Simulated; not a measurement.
## Angle-resolved view of the (100) face of CsCl-type CaIn (slab Ca3In4)

How far below the vacuum do the levels of the (100) face of CsCl-type CaIn (slab Ca3In4) lie, and where along the normal do they sit? Spin–orbit coupling is left out of the bands unless a step names it.

Main program and level: unnamed code; DFT, LDA, plane-wave PAW, default files, scalar-relativistic.

### 1. Starting point

The structure is cubic, space group Pm-3m (No. 221). The conventional cell has a = 3.843 Å, b = 3.843 Å, c = 3.843 Å, α = 90.00°, β = 90.00°, γ = 90.00°. Nearest to In lie 8 Ca at 3.33 Å. Nearest to Ca lie 8 In at 3.33 Å. Farther neighbours are not listed.

Coordinates:

```cif
data_structure
_symmetry_space_group_name_H-M 'P 1'
_symmetry_Int_Tables_number 1
_cell_length_a 3.8434
_cell_length_b 3.8434
_cell_length_c 3.8434
_cell_angle_alpha 90.000
_cell_angle_beta 90.000
_cell_angle_gamma 90.000
_cell_volume 56.77
loop_
_atom_site_label
_atom_site_type_symbol
_atom_site_fract_x
_atom_site_fract_y
_atom_site_fract_z
_atom_site_occupancy
In1 In 0.50000 0.50000 0.50000 1
Ca2 Ca 0.00000 0.00000 0.00000 1
```

### 2. The crystal that the slab is cut from

The crystal itself, as given and without relaxation, is the reference for what the surface changes.

input.yaml

```yaml
crystal:
  lattice:
    - [3.84336532, 0.0, 0.0]
    - [0.0, 3.84336532, 0.0]
    - [0.0, 0.0, 3.84336532]
  atoms:
    - { symbol: In, position: [0.5, 0.5, 0.5] }
    - { symbol: Ca, position: [0.0, 0.0, 0.0] }
kpoints:
  mp_grid: { grid: [10, 10, 10] }
scf:
  occupations: { method: fermi_dirac, width: 0.05 }
  n_extra_bands: 12
hamiltonian:
  xc: lda
  pseudopotentials: { kind: paw }
output:
  forces: true
  stress: true
  efg: { contact_densities: true }
  dos:
    projected: true
    de: 0.05
    e_range: [-30, 12]
    nscf_kmesh: { grid: [14, 14, 14] }
```

On the command line:

```console
> dft run input.yaml --threads 4 --pin off --max-ram 8192MiB --backend cpu --events-out ev --progress --plain --runs-dir out
```

Numbers of over 12 decimals in the logs are rounded to 6 here.

The log of the run:

```text
scf.n_extra_bands = 12 over 12 filled bands (N_el = 23.0): the run solves 24 bands
In: output.efg is read without spin–orbit coupling, which moves field gradients at and beside such atoms by some per cent and up to a factor of two; PAW files take it under magnetization.noncollinear and magnetization.spin_orbit
Engine: dft, aarch64-unknown-linux-gnu
Pseudopotentials: kind: paw
Pseudopotential: In, paw, valence charge 13, recommended cutoff 420 eV (normal), In.paw
Pseudopotential: Ca, paw, valence charge 10, recommended cutoff 420 eV (normal), Ca.paw
Functional definition: SPW92
  exchange = slater_x
  correlation = pw_c
Crystal: 2 atoms, lattice volume = 56.772 Å³
Basis set: ecut = 420 eV, 1141 PW (Γ)
Bands: 24, of which v1, the nominal top of the filled ones, is band 12 counted from 1 (11 counted from 0)
Symmetry: 48 space group operations
Space group: Pm-3m (ITA 221), of the structure as read, at distance tolerance 3.8e-5 Å
k-points: 56 of 1000
Non-local potential: In, projectors of the file, l = 0: 2, l = 1: 2, l = 2: 2, l = 3: 2
Non-local potential: Ca, projectors of the file, l = 0: 3, l = 1: 2, l = 2: 2
PAW form: soft (Blöchl's): semilocal exchange-correlation on the pseudo side does not see the compensation charge
PAW frozen core: In, regenerated for the run's functional, and the local potential with it (the file was generated under x = pbe(κ = 0.804, μ = 0.219515), c = pbe(β = 0.066725))
PAW frozen core: Ca, regenerated for the run's functional, and the local potential with it (the file was generated under x = pbe(κ = 0.804, μ = 0.219515), c = pbe(β = 0.066725))
PAW one-centre angular grid: In, 590 points (default); XC on 64 Gauss nodes
PAW one-centre angular grid: Ca, 110 points (default); XC on 64 Gauss nodes
Initial density: superposition of atomic densities (neutral atoms: chi_scale 0, normalization atom), corrected by the library's trained network
Initial wavefunctions: pseudopotential atomic-orbital guess
Functional: x = slater, c = lda
SCF iter   1: F=—  HF=-7230.864771 eV  |F-HF|=—  |Δ(HF+E_count)|=         —  Δρ=6.79e-3  dr2=1.62e-2  ethr=1.77e-3  ⟨swp⟩=6.8  Hψ=7870  notcnv=0  defer=95
preconditioner: auto → Kerker (q_TF=auto, 2.347 Å⁻¹)  [metal: Δε(μ)=0.033 eV  Ē_g=20.384 eV  σ=0.050 eV  W_gap=0.17  n_scr=18 (ndim 8)  ℏωp=22.6 eV  f_vac=0.000  D(μ)=0.76/eV (n_scr^D=0)]
SCF iter   2: F=—  HF=-7230.860473 eV  |F-HF|=—  |Δ(HF+E_count)|=   4.30e-3  Δρ=2.97e-3  dr2=3.18e-3  ethr=7.02e-5  ⟨swp⟩=2.9  Hψ=2493  notcnv=0  defer=212
SCF iter   3: F=—  HF=-7230.859525 eV  |F-HF|=—  |Δ(HF+E_count)|=   9.47e-4  Δρ=5.59e-4  dr2=1.98e-4  ethr=1.38e-5  ⟨swp⟩=2.1  Hψ=1897  notcnv=0  defer=212
SCF iter   4: F=—  HF=-7230.859486 eV  |F-HF|=—  |Δ(HF+E_count)|=   3.90e-5  Δρ=9.24e-5  dr2=3.38e-6  ethr=8.63e-7  ⟨swp⟩=2.1  Hψ=1284  notcnv=0  defer=212
SCF iter   5: F=—  HF=-7230.859483 eV  |F-HF|=—  |Δ(HF+E_count)|=   3.13e-6  Δρ=3.49e-5  dr2=8.87e-7  ethr=1.47e-8  ⟨swp⟩=2.0  Hψ=1705  notcnv=0  defer=212
SCF iter   6: F=—  HF=-7230.859483 eV  |F-HF|=—  |Δ(HF+E_count)|=   1.37e-7  Δρ=1.34e-5  dr2=1.92e-7  ethr=3.86e-9  ⟨swp⟩=1.5  Hψ=1309  notcnv=0  defer=212
SCF iter   7: F=-7230.859483 eV  HF=-7230.859483 eV  |F-HF|=8.86e-9  |Δ(HF+E_count)|=   4.60e-8  Δρ=2.88e-6  dr2=1.17e-8  ethr=4.35e-10  ⟨swp⟩=9.7  Hψ=6279  notcnv=0
SCF 1 converged in 7 iterations: F = -7230.859483 eV  dr2 = 1.17e-8
  greatest PAW one-centre occupation: 0.996 electrons in one spin orbital (limit 2), on the Ca atom at site 1 (counted from 0), in its partial waves of l = 0
NSCF: frozen V_eff on 120 k-points
SCF converged after 7 iterations
Free energy (F): -7230.859483 eV
Harris-Foulkes:  -7230.859483 eV  (|F-HF|=8.86e-9)
Internal energy: -7230.853241 eV  (E = F + TS)
E sigma→0 (E₀):  -7230.856362 eV
Entropy (-TS):   -0.006242 eV (-3.121 meV/atom)
Fermi energy:    8.227306 eV
--- Per-component energies (eV) ---
  E_band       = -181.477305
  E_kinetic    = 520.146769
  E_local      = -1876.683910  (includes V_loc(G=0)·N_el)
  E_nonlocal   = 435.628137
  E_hartree    = 688.407776
  E_xc         = -349.133426
  E_vxc        = -271.461129  (∫ρ·V_xc dr)
  E_paw        = -4829.420806  (= ΣΔE_a)
  E_vpaw       = -365.920865  (= ΣTr[D̂ρ^β])
  E_aug_tail   = 0.000020  (compensation charges beyond the density's cutoff)
  E_ewald      = -1820.365503
  E_core_change = 0.567702  (= ΣΔE_core)
  E_smearing   = -0.006242  (= −TS)
  E_closure    = -0.000000  (closes the sum)
  Σ components = -7230.859483   (vs F -7230.859483, Δ=0.00e0)
--- Forces (eV/Å), atoms counted from 1 ---
  atom   1  In     0.00000000     0.00000000    -0.00000000
  atom   2  Ca     0.00000000     0.00000000     0.00000000
  max |Σ_I F_I| component: 8.50e-29 eV/Å
--- Stress (GPa, compression-positive) ---
       -3.098603       0.000000       0.000000
        0.000000      -3.098603       0.000000
        0.000000      -0.000000      -3.098603
  P = ⅓ Tr σ = -3.0986 GPa (-30.986 kbar)
--- PAW observables at the nuclei: V_zz in 10²¹ V/m², potentials from the cell's mean, atoms counted from 1 ---
  atom   1  In V_zz =    +0.000000   η = 0.0000   by run symmetry: forbidden
            electrostatic potential = -7936.948604 V   contact ρ = 1128517.095282 e/Å³
  atom   2  Ca V_zz =    -0.000000   η = 0.0000   by run symmetry: forbidden
            electrostatic potential = -2215.197371 V   contact ρ = 40970.740261 e/Å³
--- Band table (eV; the first three rows and the last of 56) ---
  k-point 0: bands = [... 8 lower, -5.9121, 0.8357, 9.4350, 9.4350, 11.2059, 11.2059, 11.2059, 12.2957, ... 8 higher]
  k-point 1: bands = [... 8 lower, -5.9116, 0.9430, 9.0108, 9.4739, 10.9648, 10.9648, 11.0966, 12.2998, ... 8 higher]
  k-point 2: bands = [... 8 lower, -5.9104, 1.2582, 7.8898, 9.5811, 10.5710, 10.5710, 11.3127, 12.3108, ... 8 higher]
  k-point 55: bands = [... 8 lower, -5.8238, 5.6449, 6.9092, 6.9092, 6.9092, 11.7775, 11.7775, 11.7775, ... 8 higher]
```

The job ended after 2.8 s (4 threads of Arm Neoverse V2, shared host; peak memory 0.41 GiB; 9 s of CPU time).

Numbers from this step:

| Quantity | Value |
| --- | --- |
| free energy | -7230.8595 eV |
| energy at zero smearing | -7230.8564 eV |
| smearing term TS | 0.006242 eV |
| Fermi energy | 8.227 eV |
| symmetry operations | 48 |
| pressure | -3.099 GPa |
| zero of energy | Fermi level |
| share of occupied states in no projected shell | 0.0132 of the occupied states in the window |
| DOS at the Fermi level | 1.034 states/eV/cell |

The DOS has structure finer than the step of the table below, so its rows give means over 2 eV, whole bins alone (the curve runs from -23.7 to 10.8 eV). Peaks (eV: height): total -22.2: 42.2, -14.2: 82.1; In 5p -22.2: 0.470, -1.3: 1.68, 1.8: 1.37, 6.6: 0.869; In 5s -5.5: 0.809, 4.5: 0.135; Ca 3d* 1.8: 2.94, 3.2: 3.46, 4.8: 4.30, 6.6: 3.06; Ca 4s 1.5: 0.309, 4.6: 0.136, 5.5: 0.425, 6.6: 0.735.

* holds the states left over by the projection beside any projected weight of its own. DOS against E, zero at the Fermi level; means over each step; 7 of 8 lines; values in states/eV/cell:

```tsv
E (eV)	total	In 5p	In 5s	Ca 3d*	Ca 4s	Ca 4p	In 4d
-22	3.00	0.0254	0.00342	0	0.00229	0	0.00119
-20	0	0	0	0	0	0	0
-18	0	0	0	0	0	0	0
-16	0	0	0	0	0	0	0
-14	5.00	0.00257	6.6e-4	0	0.00292	0.00134	4.99
-12	0	0	0	0	0	0	0
-10	0	0	0	0	0	0	0
-8	0.0275	0.00124	0.0130	2.7e-5	0.0131	8.6e-5	0
-6	0.638	0.0899	0.434	0.00617	0.101	0.00703	7.0e-4
-4	0.346	0.0673	0.260	0.00956	0.00678	0.00208	3.5e-4
-2	0.902	0.705	0.0565	0.0505	0.0786	0.00983	0.00153
0	1.09	0.775	0.0759	0.207	0.0257	0.00759	0.00158
2	2.15	0.613	0.0594	1.30	0.169	0.00268	0.00138
4	2.55	0.121	0.0530	2.30	0.0677	0.00103	6.2e-4
6	1.92	0.356	0.0160	1.28	0.269	8.3e-4	7.9e-4
8	1.66	0.113	0.0184	1.36	0.161	2.5e-4	2.5e-4
```

Recipe: projected DOS times atomic cross section and asymmetry factor (unpolarised light, 60° from the beam), occupied states only, Fermi edge at 300 K, a Lorentzian width of 0.05 eV growing by 0.03 eV per eV of binding energy, and a resolution of 0.15 eV. Curves are cut 10 eV under the photon energy, above any shell that the free atom's threshold puts out of reach, or at the lower edge of the window: 11.2 eV at 21.2 eV, 23.7 eV at 150 eV, 23.7 eV at 900 eV, 23.7 eV at 1486.7 eV and 23.7 eV at 8047.8 eV. Matrix elements of the solid and inelastic losses aren't modelled, nor non-dipole terms, which matter above 3 keV.

Share of each shell in the spectrum's area (%), by photon energy:

```tsv
shell	21.2 eV	150 eV	900 eV	1486.7 eV	8047.8 eV
In 5s	0.6	2.0	1.4	2.1	15.4
In 5p	52.3	1.0	1.2	1.7	6.5
In 4d	0.0	24.0	78.1	78.8	63.5
Ca 4s	1.9	0.3	0.1	0.2	0.7
Ca 3p	0.0	71.0	19.1	17.2	14.0
Ca 3d*	45.1	1.6	0.0	0.0	0.0
```

Cross sections used, in Mb an electron:

```tsv
shell	21.2 eV	150 eV	900 eV	1486.7 eV	8047.8 eV
In 5s	0.0079	0.016	0.0012	5.0e-4	1.9e-5
In 5p	0.37	0.0050	5.8e-4	2.4e-4	4.9e-6
In 4d	-	0.037	0.011	0.0031	1.4e-5
Ca 4s	0.084	0.010	4.6e-4	1.7e-4	3.2e-6
Ca 3p	-	0.16	0.0045	0.0011	5.2e-6
Ca 3d*	3.3	0.075	2.2e-4	3.2e-5	2.4e-8
```

At this lattice the functional leaves a pressure of -3.1 GPa, which narrows the bands against the functional's own equilibrium. At the Fermi level the DOS is 1.03 states/eV a cell.

### 3. Relaxing the atoms

System of this step: Ca3In4. The cell holds 7 atoms: 4 In and 3 Ca. Cell: a = 3.843 Å, b = 3.843 Å, c = 25.530 Å, α = 90.0°, β = 90.0°, γ = 90.0°. It derives from CaIn. How the cell was made: not stoichiometric; both faces alike. Regions: L1, 1 atom (1 In); L2, 1 atom (1 Ca); L3, 1 atom (1 In); mid, 1 atom (1 Ca); rest, 3 atoms (2 In and 1 Ca). Vacuum lies along c.

The cut or typed positions aren't at rest, and spectra shift with geometry, so the relaxation comes first. 3 atoms are held to stand for the bulk.

input.yaml

```yaml
crystal:
  lattice:
    - [3.84336532, 0.0, 0.0]
    - [0.0, 3.84336532, 0.0]
    - [0.0, 0.0, 25.53009596]
  atoms:
    - { symbol: In, position: [0.5, 0.5, 0.7258138] }
    - { symbol: Ca, position: [1.0, 1.0, 0.650542533] }
    - { symbol: In, position: [0.5, 0.5, 0.575271267] }
    - { symbol: Ca, position: [1.0, 1.0, 0.5] }
    - { symbol: In, position: [0.5, 0.5, 0.424728733] }
    - { symbol: Ca, position: [1.0, 1.0, 0.349457467] }
    - { symbol: In, position: [0.5, 0.5, 0.2741862] }
kpoints:
  mp_grid: { grid: [8, 8, 1] }
scf:
  occupations: { method: fermi_dirac, width: 0.05 }
  n_extra_bands: 8
hamiltonian:
  xc: lda
  pseudopotentials: { kind: paw }
output:
  forces: true
  write_potential: true
  volumetric_format: []
relax:
  f_tol: 0.03
  max_steps: 45
  constraints: [{ sites: [2, 3, 4] }]
```

The log of the run:

```text
[...]
Crystal: 7 atoms, lattice volume = 377.117 Å³
Basis set: ecut = 420 eV, 7405 PW (Γ)
Bands: 49, of which v1, the nominal top of the filled ones, is band 41 counted from 1 (40 counted from 0)
Symmetry: 16 space group operations
[...]
k-points: 15 of 64
[...]
SCF iter   1: F=—  HF=-27147.984755 eV  |F-HF|=—  |Δ(HF+E_count)|=         —  Δρ=4.51e-3  dr2=1.15e-1  ethr=1.77e-3  ⟨swp⟩=14.2  Hψ=3781  notcnv=0
[...]
SCF iter   6: F=-27147.962806 eV  HF=-27147.962807 eV  |F-HF|=1.27e-6  |Δ(HF+E_count)|=   3.67e-7  Δρ=1.64e-5  dr2=2.18e-6  ethr=1.45e-8  ⟨swp⟩=9.3  Hψ=6260  notcnv=0
SCF 1 converged in 6 iterations: F = -27147.962806 eV  dr2 = 2.18e-6
[...]
relax step   1: F+E_penalty+E_count = -27147.96280567 eV  Δ(F+E_penalty+E_count) = +0.000e0 eV  max|allowed force component| = 3.630e-1 eV/Å  Δτ_max = 0.0000 Å  (6 SCF iters, dr2 threshold 2.25e-5 eV, accepted)
[...]
iter 1 solved again at ethr=9.77e-5 eV; its pass at ethr=3.10e-3 eV (dr2=8.01e-2 eV) is discarded
SCF iter   1: F=—  HF=-27148.095948 eV  |F-HF|=—  |Δ(HF+E_count)|=         —  Δρ=2.24e-3  dr2=9.82e-2  ethr=9.77e-5  ⟨swp⟩=2.0  Hψ=2813  notcnv=0  defer=10
eigensolver tolerance schedule calibrated: the retry pair's looser diagonalisation under-reported the residual by θ = 0.18 (0.12/decade); ethr = c·dr2/N_el runs at the constant in force after the calibration composes with the one it found (an armed cap, an earlier calibration), c = 6.6e-2
[...]
SCF iter   2: F=—  HF=-27148.084883 eV  |F-HF|=—  |Δ(HF+E_count)|=   1.11e-2  Δρ=1.04e-3  dr2=8.28e-3  ethr=7.94e-5  ⟨swp⟩=3.3  Hψ=1211  notcnv=0  defer=10
[...]
SCF iter   5: F=-27148.082773 eV  HF=-27148.082775 eV  |F-HF|=2.11e-6  |Δ(HF+E_count)|=   6.67e-6  Δρ=3.53e-5  dr2=5.54e-6  ethr=6.65e-9  ⟨swp⟩=10.2  Hψ=6629  notcnv=0
SCF 2 converged in 5 iterations: F = -27148.082773 eV  dr2 = 5.54e-6
relax step   2: F+E_penalty+E_count = -27148.08277264 eV  Δ(F+E_penalty+E_count) = -1.200e-1 eV  max|allowed force component| = 2.556e-1 eV/Å  Δτ_max = 0.1947 Å  (5 SCF iters, dr2 threshold 8.24e-6 eV, accepted)
SCF iter   1: F=—  HF=-27148.151095 eV  |F-HF|=—  |Δ(HF+E_count)|=         —  Δρ=2.05e-3  dr2=6.38e-2  ethr=9.12e-4  ⟨swp⟩=5.7  Hψ=1872  notcnv=0  defer=3
[...]
SCF iter   5: F=-27148.139938 eV  HF=-27148.139939 eV  |F-HF|=1.46e-6  |Δ(HF+E_count)|=   8.69e-6  Δρ=2.23e-5  dr2=3.28e-6  ethr=4.98e-9  ⟨swp⟩=10.1  Hψ=6610  notcnv=0
SCF 3 converged in 5 iterations: F = -27148.139938 eV  dr2 = 3.28e-6
relax step   3: F+E_penalty+E_count = -27148.13993791 eV  Δ(F+E_penalty+E_count) = -5.717e-2 eV  max|allowed force component| = 8.610e-2 eV/Å  Δτ_max = 0.1913 Å  (5 SCF iters, dr2 threshold 4.08e-6 eV, accepted)
[...]
relax step   4: F+E_penalty+E_count = -27148.14491342 eV  Δ(F+E_penalty+E_count) = -4.976e-3 eV  max|allowed force component| = 3.361e-2 eV/Å  Δτ_max = 0.0701 Å  (7 SCF iters, accepted)
SCF iter   1: F=—  HF=-27148.146160 eV  |F-HF|=—  |Δ(HF+E_count)|=         —  Δρ=2.83e-4  dr2=2.48e-3  ethr=2.36e-5  ⟨swp⟩=3.6  Hψ=1416  notcnv=0  defer=10
[...]
SCF iter   6: F=-27148.145603 eV  HF=-27148.145603 eV  |F-HF|=9.54e-9  |Δ(HF+E_count)|=   1.15e-7  Δρ=1.42e-6  dr2=1.50e-8  ethr=1.22e-10  ⟨swp⟩=10.3  Hψ=5488  notcnv=0
SCF 5 converged in 6 iterations: F = -27148.145603 eV  dr2 = 1.50e-8
relax step   5: F+E_penalty+E_count = -27148.14560261 eV  Δ(F+E_penalty+E_count) = -6.892e-4 eV  max|allowed force component| = 2.208e-3 eV/Å  Δτ_max = 0.0154 Å  (6 SCF iters, accepted)
NSCF: frozen V_eff on 15 k-points
the band table was solved once a step of the walk had ended and its energy, with any forces and stress, was formed, with the checks that follow a solve (3347 applications of the Hamiltonian). They found nothing against the state; the energy, forces and stress were not computed again (output.eigenvalues in the input reference)
WARN: The output density's exchange-correlation potential varies sharply where the density is thin. Do not read a vacuum level from v_tot or v_xc, or from such a field of the output density. On a cell that repeats whose density bears no net charge and no dipole along the vacuum's axis use v_es (v_loc + v_h of the components); under efield.dipole_correction with no amplitude use v_es + v_field, which holds any externa [...]
SCF converged after 6 iterations
Free energy (F): -27148.145603 eV
[...]
Internal energy: -27148.111954 eV  (E = F + TS)
E sigma→0 (E₀):  -27148.128778 eV
Entropy (-TS):   -0.033649 eV (-4.807 meV/atom)
Fermi energy:    2.281554 eV
[...]
--- Forces (eV/Å), atoms counted from 1 ---
  atom   1  In     0.00000000     0.00000000     0.00220779
  atom   2  Ca     0.00000000    -0.00000000     0.00123463
  atom   3  In    -0.00000000     0.00000000    -0.17314765
  atom   4  Ca    -0.00000000    -0.00000000     0.00000000
  atom   5  In    -0.00000000     0.00000000     0.17314765
  atom   6  Ca     0.00000000    -0.00000000    -0.00123463
  atom   7  In     0.00000000     0.00000000    -0.00220779
  max |Σ_I F_I| component: 3.90e-18 eV/Å
--- Band table (eV; the first three rows and the last of 15) ---
  k-point 0: bands = [... 37 lower, 1.1797, 2.8050, 3.5255, 3.6687, 3.9553, 4.1010, 4.1010, 4.5386, ... 4 higher]
  k-point 1: bands = [... 37 lower, 1.3235, 2.7971, 3.0044, 3.1134, 3.6751, 3.8131, 4.2219, 4.2686, ... 4 higher]
  k-point 2: bands = [... 37 lower, 1.3739, 1.7127, 1.7510, 2.5507, 2.8649, 3.2593, 4.3158, 4.3782, ... 4 higher]
  k-point 14: bands = [... 37 lower, 0.9376, 0.9739, 0.9739, 1.6388, 1.6388, 1.6409, 1.6409, 2.0221, ... 4 higher]
--- Relaxed structure (5 steps of the walk, 5 accepted, 0 SCFs on fresh bases) ---
  F+E_penalty+E_count = -27148.14560261 eV   max|allowed force component| = 2.208e-3 eV/Å
  atoms:
    - { symbol: In, position: [0.500000, 0.500000, 0.708525] }
    - { symbol: Ca, position: [1.000000, 1.000000, 0.643529] }
    - { symbol: In, position: [0.500000, 0.500000, 0.575271267] }
    - { symbol: Ca, position: [1.000000, 1.000000, 0.5] }
    - { symbol: In, position: [0.500000, 0.500000, 0.424728733] }
    - { symbol: Ca, position: [1.000000, 1.000000, 0.356471] }
    - { symbol: In, position: [0.500000, 0.500000, 0.291475] }
```

It took 14 s on 4 threads; peak memory 0.83 GiB.

Step by step:

```tsv
step	energy less that of the first step (eV)	largest force component (eV/Å)
1	0.0000	0.3630
2	-0.1200	0.2556
3	-0.1771	0.0861
4	-0.1821	0.0336
5	-0.1828	0.0022
```

Forces are held to the 16 operations that the run works with; a distortion that breaks them can't arise in this run.

The atoms that moved most (Å):

```tsv
atom	dx	dy	dz	length
In1	0.000	0.000	-0.441	0.441
In7	0.000	0.000	0.441	0.441
Ca6	0.000	0.000	0.179	0.179
Ca2	0.000	0.000	-0.179	0.179
```

Numbers from this step:

```
free energy               : -27148.1456 eV
energy at zero smearing   : -27148.1288 eV
smearing term TS          : 0.03365 eV
Fermi energy              : 2.282 eV
symmetry operations       : 16
work function, upper face : 4.319 eV
work function, lower face : 4.319 eV
```

The relaxation ends 26 meV an atom lower, with a largest force component of 0.0022 eV/Å on the free atoms.

(Part 1 of 2 ends here.)

[Logs are printed without paths, hosts, clocks, repeated set-up lines and the standing remarks that a program may print on its own settings, such as how far it seeks lower states.]

[Hosts, paths, dates, database ids (printed as entryN), source tags and the programs' standing remarks are cut or masked in the printed files.]

[Maps of the electrostatic potential energy from the program leave out the sawtooth potential of an applied field or a dipole correction, so their vacuum need not be flat; work functions include it.]
